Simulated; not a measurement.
## Simulated XPS, UPS and emission spectra of RbScS2

Aim: the valence spectrum of RbScS2 from He I to hard X-rays, and which orbitals make each feature.

Program: an electronic-structure code. Level of theory: DFT, r2SCAN, plane-wave PAW, default files, scalar-relativistic, in the first sound run; inputs show where later runs differ. Results are calculated unless marked as measured.

Most raw output is cut from this account.

## (1) The structure

It takes space group R-3m (No. 166, trigonal). The conventional cell has a = 3.830 Å, b = 3.830 Å, c = 22.656 Å, α = 90.00°, β = 90.00°, γ = 120.00°. Nearest to Rb lie 6 S at 3.25 Å. Nearest to Sc lie 6 S at 2.61 Å. Nearest to S lie 3 Sc at 2.61 Å and 3 Rb at 3.25 Å. Farther neighbours and most contacts between anions are not listed.

As a file:

```cif
data_structure
_symmetry_space_group_name_H-M 'P 1'
_symmetry_Int_Tables_number 1
_cell_length_a 7.8691
_cell_length_b 7.8691
_cell_length_c 7.8691
_cell_angle_alpha 28.169
_cell_angle_beta 28.169
_cell_angle_gamma 28.169
_cell_volume 95.93
loop_
_atom_site_label
_atom_site_type_symbol
_atom_site_fract_x
_atom_site_fract_y
_atom_site_fract_z
_atom_site_occupancy
Rb1 Rb 0.00000 0.00000 0.00000 1
Sc2 Sc 0.50000 0.50000 0.50000 1
S3 S 0.77189 0.77189 0.77189 1
S4 S 0.22811 0.22811 0.22811 1
```

## (2) The base run

The base run gives the projected DOS, from which the spectra are built. The DOS is taken on a denser mesh than the density.

Input file input.yaml:

```yaml
crystal:
  lattice:
    - [1.91495, 1.105596898, 7.552]
    - [-1.91495, 1.105596898, 7.552]
    - [0.0, -2.211193796, 7.552]
  atoms:
    - { symbol: Rb, position: [0.0, 0.0, 0.0] }
    - { symbol: Sc, position: [0.5, 0.5, 0.5] }
    - { symbol: S, position: [0.77189, 0.77189, 0.77189] }
    - { symbol: S, position: [0.22811, 0.22811, 0.22811] }
kpoints:
  mp_grid: { grid: [8, 8, 8] }
  band_path:
    path:
      - [[0.0, 0.0, 0.0], [0.5, 0.5, 0.5], [0.819045, 0.180955, 0.5]]
      - [[0.5, -0.180955, 0.180955], [0.5, 0.0, 0.0], [0.0, 0.0, 0.0], [0.340477, -0.340477, 0.0]]
      - [[0.659523, 0.0, 0.340477], [0.5, 0.0, 0.5], [0.0, 0.0, 0.0]]
    npoints: 12
scf:
  occupations: { method: fermi_dirac, width: 0.02 }
  n_extra_bands: 12
hamiltonian:
  xc: r2scan
  pseudopotentials: { kind: paw }
output:
  forces: true
  stress: true
  dos:
    projected: true
    de: 0.05
    e_range: [-30, 12]
    nscf_kmesh: { grid: [14, 14, 14] }
  fatbands: true
```

On the command line:

```
$ dft run input.yaml --threads 2 --pin off --max-ram 4096MiB --backend cpu --events-out ev --progress --plain --runs-dir out
```

Elapsed: 35 s, on 2 threads of Arm Neoverse V2, shared host; peak memory 0.82 GiB; 69 s of CPU time.

Numbers from this step:

```
free energy                                    : -7238.2117 eV
Fermi energy                                   : 7.277 eV
symmetry operations                            : 12
pressure                                       : 0.8126 GPa
gap on the k-mesh                              : 2.102 eV
zero of energy                                 : valence-band maximum
share of occupied states in no projected shell : 0.0051 of the occupied states in the window
gap on the path                                : 2.102 eV
least direct gap on the path                   : 2.869 eV
valence top on path                            : 0 eV
```

The electronic bands at the labelled points (eV, zero at the valence-band maximum; v1 is the highest filled band, c1 the lowest empty one):

| point | v4 | v3 | v2 | v1 | c1 | c2 | c3 | c4 |
| --- | --- | --- | --- | --- | --- | --- | --- | --- |
| Γ | -1.78 | -0.34 | 0.00 | 0.00 | 2.87 | 2.87 | 3.00 | 4.15 |
| halfway | -1.76 | -0.74 | -0.04 | -0.04 | 2.88 | 2.88 | 3.22 | 4.21 |
| T | -1.74 | -1.19 | -0.09 | -0.09 | 2.89 | 2.89 | 3.40 | 4.24 |
| halfway | -1.71 | -1.66 | -0.97 | -0.56 | 3.01 | 3.08 | 3.88 | 4.43 |
| H2 | -2.63 | -1.70 | -1.46 | -1.43 | 3.13 | 3.70 | 3.76 | 4.85 |
| jump to H0 | -2.63 | -1.70 | -1.46 | -1.43 | 3.13 | 3.70 | 3.76 | 4.85 |
| halfway | -1.95 | -1.76 | -1.38 | -1.36 | 2.92 | 3.78 | 3.78 | 4.67 |
| L | -1.53 | -1.50 | -1.46 | -1.18 | 2.43 | 3.84 | 3.91 | 4.46 |
| halfway | -1.83 | -1.66 | -0.69 | -0.51 | 2.67 | 3.56 | 3.72 | 4.31 |
| Γ | -1.78 | -0.34 | 0.00 | 0.00 | 2.87 | 2.87 | 3.00 | 4.15 |
| halfway | -2.04 | -1.73 | -1.12 | -0.63 | 3.09 | 3.30 | 3.90 | 4.36 |
| S0 | -2.63 | -1.71 | -1.48 | -1.41 | 3.13 | 3.72 | 3.75 | 4.80 |
| jump to S2 | -2.63 | -1.71 | -1.48 | -1.41 | 3.13 | 3.72 | 3.75 | 4.80 |
| halfway | -2.02 | -1.65 | -1.45 | -1.22 | 2.61 | 3.79 | 3.81 | 4.86 |
| F | -1.83 | -1.61 | -1.07 | -1.03 | 2.10 | 3.83 | 3.91 | 4.94 |
| halfway | -1.80 | -1.63 | -0.73 | -0.68 | 2.68 | 3.56 | 3.68 | 4.69 |
| Γ | -1.78 | -0.34 | 0.00 | 0.00 | 2.87 | 2.87 | 3.00 | 4.15 |

Of the projections kept (Rb s, Rb p, Sc s, Sc d, S s, S p, not projected), the largest for each band there; the rest of the weight can lie on other orbitals:

| point | v4 | v3 | v2 | v1 | c1 | c2 | c3 | c4 |
| --- | --- | --- | --- | --- | --- | --- | --- | --- |
| Γ | S p 0.67 | S p 0.96 | S p 0.99 | S p 0.99 | Sc d 0.97 | Sc d 0.97 | Sc d 0.58 | Rb s 0.38 |
| T | S p 0.66 | S p 0.75 | S p 0.98 | S p 0.98 | Sc d 0.97 | Sc d 0.97 | Sc d 0.77 | not projected 0.64 |
| H2 | S p 0.83 | S p 0.96 | S p 0.81 | S p 0.82 | Sc d 0.91 | Sc d 0.84 | Sc d 0.88 | Sc d 0.65 |
| H0 | S p 0.83 | S p 0.96 | S p 0.81 | S p 0.82 | Sc d 0.91 | Sc d 0.84 | Sc d 0.88 | Sc d 0.65 |
| L | S p 0.70 | S p 0.95 | S p 0.75 | S p 0.98 | Sc d 0.84 | Sc d 0.99 | Sc d 0.91 | not projected 0.88 |
| Γ | S p 0.67 | S p 0.96 | S p 0.99 | S p 0.99 | Sc d 0.97 | Sc d 0.97 | Sc d 0.58 | Rb s 0.38 |

The DOS has structure finer than the step of the table below, so its rows give means over 2 eV, whole bins alone (the curve runs from -28.9 to 8.18 eV). Peaks (eV: height): total -28.6: 56.0, -27.1: 16.3, -1.7: 11.7, 3.9: 12.0; S 3p -2.8: 6.36, -1.7: 9.00, -1.1: 4.28, 4.8: 1.61; Rb 4p -11.9: 2.06, -10.6: 9.20; S 3s -11.9: 3.87, -11.6: 5.53, -10.8: 2.20, -10.4: 1.05; Sc 3d -1.7: 2.47, 2.9: 4.00, 3.9: 10.9, 4.8: 4.81.

* holds the states left over by the projection beside any projected weight of its own, shared among the starred shells. Table of DOS by E, zero at the valence-band maximum; means over each step; 7 of 11 lines; values in states/eV/cell:

| E (eV) | total | S 3p | Rb 4p | S 3s | Sc 3d | Sc 4s | Rb 5s |
| --- | --- | --- | --- | --- | --- | --- | --- |
| -14 | 0 | 0 | 0 | 0 | 0 | 0 | 0 |
| -12 | 2.03 | 0.0123 | 0.417 | 1.33 | 0.0762 | 0.113 | 0.0697 |
| -10 | 2.97 | 0.0368 | 2.53 | 0.368 | 0.0276 | 0.0113 | 0.00103 |
| -8 | 0 | 0 | 0 | 0 | 0 | 0 | 0 |
| -6 | 0 | 0 | 0 | 0 | 0 | 0 | 0 |
| -4 | 0.617 | 0.458 | 0 | 0.0105 | 0.0654 | 0.0631 | 0.0115 |
| -2 | 4.33 | 3.52 | 0 | 0.0339 | 0.577 | 0.0557 | 0.0442 |
| 0 | 1.05 | 0.958 | 0 | 0.00414 | 0.0476 | 0.00216 | 0.0106 |
| 2 | 0.894 | 0.0584 | 0 | 0.00318 | 0.741 | 0.0122 | 0.0158 |
| 4 | 3.89 | 0.434 | 0 | 0.0802 | 2.83 | 0.0238 | 0.158 |
| 6 | 2.22 | 0.160 | 0 | 0.0564 | 0.439 | 0.0136 | 0.294 |

Simulated valence spectra by photon energy, shown to 13 eV, since a deeper line would dwarf them at some energies; the 100 % can be that line's tail at the edge; this run's widths, added to any smearing of the DOS itself: Gaussian 0.1 eV, Lorentzian 0.2 eV. Table of intensity by binding energy, zero at the valence-band maximum; values in % of the maximum within 13 eV:

| binding energy (eV) | 21.2 eV | 40.8 eV | 1486.7 eV | 2150 eV | 5414.7 eV |
| --- | --- | --- | --- | --- | --- |
| -1.0 | 0.890 | 0.335 | 0.149 | 0.112 | 0.0723 |
| -0.5 | 1.62 | 0.549 | 0.249 | 0.183 | 0.107 |
| 0.0 | 5.99 | 1.53 | 0.853 | 0.598 | 0.295 |
| 0.5 | 31.8 | 7.32 | 4.44 | 3.07 | 1.45 |
| 1.0 | 50.3 | 15.0 | 6.84 | 4.74 | 2.26 |
| 1.5 | 70.3 | 34.2 | 8.66 | 5.99 | 2.88 |
| 2.0 | 48.4 | 23.6 | 5.99 | 4.16 | 2.04 |
| 2.5 | 35.0 | 14.8 | 4.69 | 3.33 | 1.81 |
| 3.0 | 44.3 | 17.1 | 6.91 | 5.19 | 3.49 |
| 3.5 | 14.6 | 6.38 | 2.25 | 1.71 | 1.19 |
| 4.0 | 2.31 | 1.04 | 0.417 | 0.328 | 0.242 |
| 4.5 | 1.09 | 0.539 | 0.250 | 0.208 | 0.169 |
| 5.0 | 0.671 | 0.382 | 0.207 | 0.181 | 0.159 |
| 5.5 | 0.465 | 0.317 | 0.199 | 0.181 | 0.168 |
| 6.0 | 0.345 | 0.294 | 0.211 | 0.197 | 0.191 |
| 6.5 | 0.267 | 0.299 | 0.238 | 0.228 | 0.226 |
| 7.0 | 0.213 | 0.330 | 0.286 | 0.278 | 0.280 |
| 7.5 | 0.175 | 0.395 | 0.363 | 0.357 | 0.364 |
| 8.0 | 0.146 | 0.512 | 0.492 | 0.487 | 0.499 |
| 8.5 | 0.124 | 0.734 | 0.725 | 0.721 | 0.740 |
| 9.0 | 0.106 | 1.21 | 1.21 | 1.21 | 1.24 |
| 9.5 | - | 2.57 | 2.59 | 2.59 | 2.65 |
| 10.0 | - | 12.8 | 13.0 | 13.0 | 13.3 |
| 10.5 | - | 91.1 | 91.2 | 91.2 | 91.2 |
| 11.0 | - | 35.9 | 36.4 | 36.5 | 37.5 |
| 11.5 | - | 29.0 | 31.3 | 31.7 | 36.7 |
| 12.0 | - | 35.0 | 39.4 | 39.8 | 45.6 |
| 12.5 | - | 7.33 | 9.04 | 9.18 | 10.8 |

Maxima picked by a test of local sharpness, so broad peaks and shoulders can be missing; peaks within 0.45 eV of a curve's cut are left out. Valence peaks, by row:

| photon energy (eV) | binding energy (eV) | height (% of the maximum within 13 eV) | main shell | its share (%) |
| --- | --- | --- | --- | --- |
| 21.2 | 2.797 | 64.33 | S 3p | 87.04 |
| 21.2 | 1.697 | 100 | S 3p | 76.21 |
| 40.8 | 11.7 | 48.13 | S 3s | 49.82 |
| 40.8 | 10.65 | 100 | Rb 4p | 92.97 |
| 40.8 | 2.797 | 23.42 | Sc 3d | 66.52 |
| 40.8 | 1.697 | 55.33 | Sc 3d | 82.77 |
| 1487 | 27.15 | 95.15 | Rb 4s | 98.58 |
| 1487 | 11.7 | 51.99 | S 3s | 69.41 |
| 1487 | 10.65 | 100 | Rb 4p | 92.35 |
| 1487 | 2.797 | 9.541 | S 3p | 82.63 |
| 1487 | 1.697 | 11.66 | S 3p | 91.99 |
| 2150 | 27.15 | 112 | Rb 4s | 99.03 |
| 2150 | 11.7 | 52.65 | S 3s | 69.86 |
| 2150 | 10.65 | 100 | Rb 4p | 92.26 |
| 2150 | 2.797 | 6.99 | S 3p | 76.6 |
| 2150 | 1.697 | 8 | S 3p | 91.09 |
| 5415 | 27.15 | 208.1 | Rb 4s | 99.62 |
| 5415 | 11.7 | 60.77 | S 3s | 74 |
| 5415 | 10.65 | 100 | Rb 4p | 90.62 |
| 5415 | 2.847 | 4.305 | S 3p | 49.58 |

The intensity has structure finer than the step of the table below, so its rows give means over 1 eV, whole bins alone (the curve runs from -28.9 to 1.38 eV). Peaks (eV: height): Sc L-alpha -11.7: 19.1, -1.7: 98.8; S K-beta -1.6: 99.9; S K-beta, E along x -1.6: 105; S K-beta, E along y -1.6: 105; S K-beta, E along z -2.8: 77.8, -1.6: 89.4.

Shapes are the site's partial DOS without matrix elements, which overweights lines from ligand s bands. Intensity against emission energy less the core level's binding energy, zero at the valence-band maximum; means over each step; values in % of the unpolarised maximum:

| emission energy less the core level's binding energy (eV) | Sc L-alpha | S K-beta | S K-beta, E along x | S K-beta, E along y | S K-beta, E along z | S L2,3 |
| --- | --- | --- | --- | --- | --- | --- |
| -28 | 0.0617 | 0.442 | 0.464 | 0.464 | 0.399 | 0.0646 |
| -27 | 0.113 | 0.261 | 0.222 | 0.222 | 0.337 | 0.0173 |
| -26 | 0.0137 | 0.0859 | 0.0815 | 0.0815 | 0.0946 | 0.00437 |
| -25 | 0.0114 | 0.0641 | 0.0629 | 0.0629 | 0.0665 | 0.00468 |
| -24 | 0.0120 | 0.0623 | 0.0615 | 0.0615 | 0.0638 | 0.00534 |
| -23 | 0.0132 | 0.0648 | 0.0642 | 0.0642 | 0.0662 | 0.00625 |
| -22 | 0.0148 | 0.0696 | 0.0689 | 0.0689 | 0.0711 | 0.00747 |
| -21 | 0.0169 | 0.0761 | 0.0752 | 0.0752 | 0.0777 | 0.00913 |
| -20 | 0.0196 | 0.0842 | 0.0832 | 0.0832 | 0.0861 | 0.0114 |
| -19 | 0.0232 | 0.0941 | 0.0929 | 0.0929 | 0.0965 | 0.0148 |
| -18 | 0.0283 | 0.106 | 0.105 | 0.105 | 0.110 | 0.0198 |
| -17 | 0.0358 | 0.122 | 0.120 | 0.120 | 0.126 | 0.0281 |
| -16 | 0.0480 | 0.142 | 0.139 | 0.139 | 0.148 | 0.0431 |
| -15 | 0.0711 | 0.169 | 0.165 | 0.165 | 0.178 | 0.0749 |
| -14 | 0.128 | 0.211 | 0.203 | 0.203 | 0.227 | 0.168 |
| -13 | 0.447 | 0.321 | 0.298 | 0.298 | 0.368 | 2.90 |
| -12 | 10.2 | 0.761 | 0.645 | 0.645 | 0.992 | 59.5 |
| -11 | 5.90 | 1.40 | 1.10 | 1.10 | 2.01 | 21.4 |
| -10 | 1.71 | 1.13 | 0.882 | 0.882 | 1.63 | 7.18 |
| -9 | 0.206 | 0.626 | 0.594 | 0.594 | 0.689 | 0.168 |
| -8 | 0.162 | 0.759 | 0.751 | 0.751 | 0.774 | 0.0715 |
| -7 | 0.190 | 1.08 | 1.08 | 1.08 | 1.08 | 0.0419 |
| -6 | 0.280 | 1.74 | 1.75 | 1.75 | 1.71 | 0.0287 |
| -5 | 0.538 | 3.45 | 3.52 | 3.52 | 3.32 | 0.0234 |
| -4 | 3.30 | 12.9 | 13.8 | 13.8 | 11.3 | 0.0793 |
| -3 | 27.6 | 57.8 | 57.1 | 57.1 | 59.2 | 1.53 |
| -2 | 57.9 | 80.3 | 82.7 | 82.7 | 75.4 | 0.437 |
| -1 | 29.1 | 77.2 | 75.0 | 75.0 | 81.6 | 0.565 |
| 0 | 3.26 | 24.2 | 22.9 | 22.9 | 26.7 | 0.0539 |

Window up to 8.2 eV. Shell moments, by row:

| element | shell | occupied states an atom | centre of occupied part (eV) | rms width of occupied part (eV) | centre up to the window's top (eV) | rms width up to the window's top (eV) |
| --- | --- | --- | --- | --- | --- | --- |
| Rb | 4s | 1.938 | -27.14 | 0.0363 | -27.14 | 0.0363 |
| Rb | 5s | 0.324 | -10.28 | 8.512 | 2.293 | 7.853 |
| Rb | 4p | 5.884 | -10.77 | 0.4861 | -10.77 | 0.4861 |
| Rb | 5p* | 0.1652 | -2.134 | 1.871 | 6.108 | 2.353 |
| Sc | 4s | 0.4965 | -7.735 | 5.064 | 0.01763 | 8.234 |
| Sc | 3p | 5.941 | -28.61 | 0.02925 | -28.61 | 0.02925 |
| Sc | 4p* | 0.1312 | -3.416 | 3.768 | 6.147 | 2.498 |
| Sc | 3d | 1.591 | -3.238 | 3.446 | 2.768 | 3.124 |
| S | 3s | 1.75 | -11.37 | 1.897 | -9.681 | 5.416 |
| S | 3p | 5.014 | -2.025 | 2.238 | -1.163 | 3.121 |

Shapes are the site's partial DOS without matrix elements, which overweights lines from ligand s bands. Emission peaks, by row:

| line | energy (eV) | height (%) |
| --- | --- | --- |
| Sc L-alpha | -11.7 | 19.29 |
| Sc L-alpha | -10.8 | 6.772 |
| Sc L-alpha | -2.747 | 37.36 |
| Sc L-alpha | -1.697 | 100 |
| S K-beta | -2.747 | 72.56 |
| S K-beta | -1.647 | 100 |
| S K-beta, E along x | -2.747 | 69.93 |
| S K-beta, E along x | -1.647 | 105.3 |
| S K-beta, E along y | -2.747 | 69.93 |
| S K-beta, E along y | -1.647 | 105.3 |
| S K-beta, E along z | -2.797 | 78.2 |
| S K-beta, E along z | -1.597 | 89.43 |
| S L2,3 | -11.7 | 100 |
| S L2,3 | -10.8 | 29.62 |
| S L2,3 | -10.4 | 18.1 |

The spectra weight each projected shell by its atomic cross section (Dirac–Hartree–Slater) and angular factor, for linear light with the analyser at 0° from the polarisation. Broadening, on top of any smearing of the DOS itself: a Gaussian of 0.1 eV and a Lorentzian of 0.2 eV plus 0 times the binding energy (full widths), Fermi edge at 300 K. Curves are cut 10 eV under the photon energy, above any shell that the free atom's threshold puts out of reach, or at the lower edge of the window: 9.1 eV at 21.2 eV, 27.5 eV at 40.8 eV, 28.9 eV at 1486.7 eV, 28.9 eV at 2150 eV and 28.9 eV at 5414.7 eV. A star in tables and legends marks shells that hold the states left over by the projection (0.5 % of the filled ones), a stand-in for orbitals that the files don't project on. Dipole terms alone, which is rough above 3 keV; no background, satellites or final-state effects.

How the area divides among the shells (%):

| shell | 21.2 eV | 40.8 eV | 1486.7 eV | 2150 eV | 5414.7 eV |
| --- | --- | --- | --- | --- | --- |
| Rb 4s | 0.0 | 1.5 | 14.7 | 18.5 | 32.9 |
| Rb 4p | 0.0 | 44.5 | 32.9 | 35.1 | 32.7 |
| Sc 3p | 0.0 | 0.0 | 28.0 | 22.9 | 11.4 |
| Sc 3d | 15.1 | 30.3 | 0.2 | 0.1 | 0.0 |
| S 3s | 0.0 | 13.8 | 15.5 | 16.8 | 19.6 |
| S 3p | 84.6 | 9.3 | 8.1 | 5.9 | 2.3 |

At this level the gap is 2.10 eV on the path.

## (3) With spin–orbit coupling

This step: DFT, r2SCAN, plane-wave PAW, default files, with spin-orbit coupling.

Spin–orbit coupling splits and shifts levels of heavy atoms, so the bands are solved again with spinors.

input.yaml: that of step 2 with these lines changed.

```diff
@@ -20,6 +20,6 @@
   occupations: { method: fermi_dirac, width: 0.02 }
-  n_extra_bands: 12
+  n_extra_bands: 24
 hamiltonian:
   xc: r2scan
-  pseudopotentials: { kind: paw }
+  pseudopotentials: { kind: paw_fr }
 output:
@@ -32,2 +32,6 @@
     nscf_kmesh: { grid: [14, 14, 14] }
+    method: { smearing: { sigma: 0.08, scheme: gaussian } }
   fatbands: true
+magnetization:
+  noncollinear: true
+  spin_orbit: true
```

The job ended after 6.1 min (2 threads; peak memory 2 GiB; 12 min of CPU time).

Numbers from this step:

```yaml
free_energy: -7232.9126 eV
fermi_energy: 7.287 eV
gap_on_the_k_mesh: 2.070 eV
share_of_occupied_states_in_no_projected_shell: 0.0052 of the occupied states in the window
gap_on_the_path: 2.070 eV
least_direct_gap_on_the_path: 2.836 eV
```

Electronic bands along the path, in eV, zero at the valence-band maximum; v1 is the highest filled band, c1 the lowest empty one:

| point | v4 | v3 | v2 | v1 | c1 | c2 | c3 | c4 |
| --- | --- | --- | --- | --- | --- | --- | --- | --- |
| Γ | -0.06 | -0.06 | 0.00 | 0.00 | 2.84 | 2.84 | 2.84 | 2.84 |
| halfway | -0.10 | -0.10 | -0.04 | -0.04 | 2.85 | 2.85 | 2.85 | 2.85 |
| T | -0.15 | -0.15 | -0.09 | -0.09 | 2.85 | 2.85 | 2.85 | 2.85 |
| halfway | -1.01 | -1.01 | -0.59 | -0.59 | 2.98 | 2.98 | 3.04 | 3.04 |
| H2 | -1.49 | -1.49 | -1.46 | -1.46 | 3.09 | 3.09 | 3.67 | 3.67 |
| jump to H0 | -1.49 | -1.49 | -1.46 | -1.46 | 3.09 | 3.09 | 3.67 | 3.67 |
| halfway | -1.42 | -1.42 | -1.38 | -1.38 | 2.89 | 2.89 | 3.74 | 3.74 |
| L | -1.48 | -1.48 | -1.21 | -1.21 | 2.40 | 2.40 | 3.81 | 3.81 |
| halfway | -0.72 | -0.72 | -0.54 | -0.54 | 2.64 | 2.64 | 3.53 | 3.53 |
| Γ | -0.06 | -0.06 | 0.00 | 0.00 | 2.84 | 2.84 | 2.84 | 2.84 |
| halfway | -1.15 | -1.15 | -0.66 | -0.66 | 3.05 | 3.05 | 3.27 | 3.27 |
| S0 | -1.51 | -1.51 | -1.44 | -1.44 | 3.10 | 3.10 | 3.68 | 3.68 |
| jump to S2 | -1.51 | -1.51 | -1.44 | -1.44 | 3.10 | 3.10 | 3.68 | 3.68 |
| halfway | -1.48 | -1.48 | -1.25 | -1.25 | 2.58 | 2.58 | 3.76 | 3.76 |
| F | -1.12 | -1.12 | -1.05 | -1.05 | 2.07 | 2.07 | 3.80 | 3.80 |
| halfway | -0.77 | -0.77 | -0.70 | -0.70 | 2.65 | 2.65 | 3.52 | 3.52 |
| Γ | -0.06 | -0.06 | 0.00 | 0.00 | 2.84 | 2.84 | 2.84 | 2.84 |

Of the projections kept (Rb s, Rb p, Sc s, Sc d, S s, S p, not projected), the largest for each band there; the rest of the weight can lie on other orbitals:

| point | v4 | v3 | v2 | v1 | c1 | c2 | c3 | c4 |
| --- | --- | --- | --- | --- | --- | --- | --- | --- |
| Γ | S p 0.99 | S p 0.99 | S p 0.99 | S p 0.99 | Sc d 0.97 | Sc d 0.97 | Sc d 0.97 | Sc d 0.97 |
| T | S p 0.98 | S p 0.98 | S p 0.98 | S p 0.98 | Sc d 0.97 | Sc d 0.97 | Sc d 0.97 | Sc d 0.97 |
| H2 | S p 0.81 | S p 0.81 | S p 0.82 | S p 0.82 | Sc d 0.91 | Sc d 0.91 | Sc d 0.84 | Sc d 0.84 |
| H0 | S p 0.81 | S p 0.81 | S p 0.82 | S p 0.82 | Sc d 0.91 | Sc d 0.91 | Sc d 0.84 | Sc d 0.84 |
| L | S p 0.75 | S p 0.75 | S p 0.97 | S p 0.97 | Sc d 0.84 | Sc d 0.84 | Sc d 0.99 | Sc d 0.99 |
| Γ | S p 0.99 | S p 0.99 | S p 0.99 | S p 0.99 | Sc d 0.97 | Sc d 0.97 | Sc d 0.97 | Sc d 0.97 |

Side by side:

| quantity | this run | base run | difference |
| --- | --- | --- | --- |
| gap on the path (eV) | 2.0698 | 2.1023 | -0.0325 |
| least direct gap on the path (eV) | 2.8357 | 2.8692 | -0.0335 |
| gap on the k-mesh (eV) | 2.0698 | 2.1023 | -0.0325 |

The two runs differ clearly in the gap on the path: 2.07 eV against 2.10 eV.

[end of part 1 of 2]

[Logs are printed without paths, hosts, clocks, repeated set-up lines and the standing remarks that a program may print on its own settings, such as how far it seeks lower states.]

[Hosts, paths, dates, database ids (printed as entryN), source tags and the programs' standing remarks are cut or masked in the printed files.]

[Maps of the electrostatic potential energy from the program leave out the sawtooth potential of an applied field or a dipole correction, so their vacuum need not be flat; work functions include it.]

[Peak lists hold at most the 14 tallest peaks of each spectrum; further lines can be left out.]
